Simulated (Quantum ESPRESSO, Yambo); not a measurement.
Two runs on SiC (P6_3mc).

Symmetry: P6_3mc, No. 186, hexagonal system. Conventional cell: a = 3.076 Å, b = 3.076 Å, c = 10.071 Å, α = 90.00°, β = 90.00°, γ = 120.00°. Nearest to Si lie 4 C at 1.88 to 1.89 Å. Si has 4 C at 1.88 to 1.89 Å nearest. Nearest to C lie 4 Si at 1.88 to 1.89 Å. C has 4 Si at 1.88 to 1.89 Å nearest. Farther neighbours are not listed.

```
Si C
1.0
     3.07569    0.00000    0.00000
    -1.53785    2.66363    0.00000
     0.00000    0.00000   10.07065
Si C
4 4
Direct
  0.66667 0.33333 0.93784
  0.33333 0.66667 0.43784
  0.00000 0.00000 0.68789
  0.00000 0.00000 0.18789
  0.66667 0.33333 0.74980
  0.33333 0.66667 0.24980
  0.00000 0.00000 0.50046
  0.00000 0.00000 0.00046
```

The cell and positions are those that the Materials Project relaxed with its own functionals (PBE, PBE+U or r2SCAN), kept fixed.

The first (Yambo, G0W0 on PBE, norm-conserving files, 3×3×2 mesh, 203 bands, screening to 163.3 eV, Godby-Needs plasmon pole) moved the gap on the mesh from 3.01 eV to 3.76 eV.

Q: What gap does the second give (Yambo, evGW0 on PBE, norm-conserving files, 3×3×2 mesh, 203 bands, screening to 163.3 eV, Godby-Needs plasmon pole, carried to self-consistency)?

3.87 eV, that is +0.11 eV from the first. Updating the levels in G widens the gap a little.

A denser mesh or path gives a starting gap of 2.23 eV: the GW mesh misses a band edge, so its gaps are not the fundamental one.

The 3×3×2 mesh is coarse for this cell, which bears on the long-range parts of exchange and screening.

Measured cost of this study's runs, whether or not they are used above (PBE, SiC, 8 atoms, cutoff 74 Ry), all on 4 MPI ranks of Arm Neoverse V1, shared host:

| program | run | k-mesh | bands | wall time |
| --- | --- | --- | --- | --- |
| Quantum ESPRESSO's pw.x | SCF | 6×6×2 | – | 14 s |
| Quantum ESPRESSO's pw.x | states at fixed density | 3×3×2 | 203 | 24 s |

Each time is that of one step. Some steps read the files of earlier runs, which need not all be listed here.

[Paths, hosts, dates, memory and timing lines, banners, echoed tables and standing remarks are left out of the program output.]

[Logs are printed without paths, hosts, clocks, repeated set-up lines and the standing remarks that a program may print on its own settings, such as how far it seeks lower states.]

[Runs of the session that timed out or met a known fault of the program may be left out.]

[Hosts, paths, dates, database ids (printed as entryN), source tags and the programs' standing remarks are cut or masked in the printed files.]

[This study's Quantum ESPRESSO runs used version 7.5.]
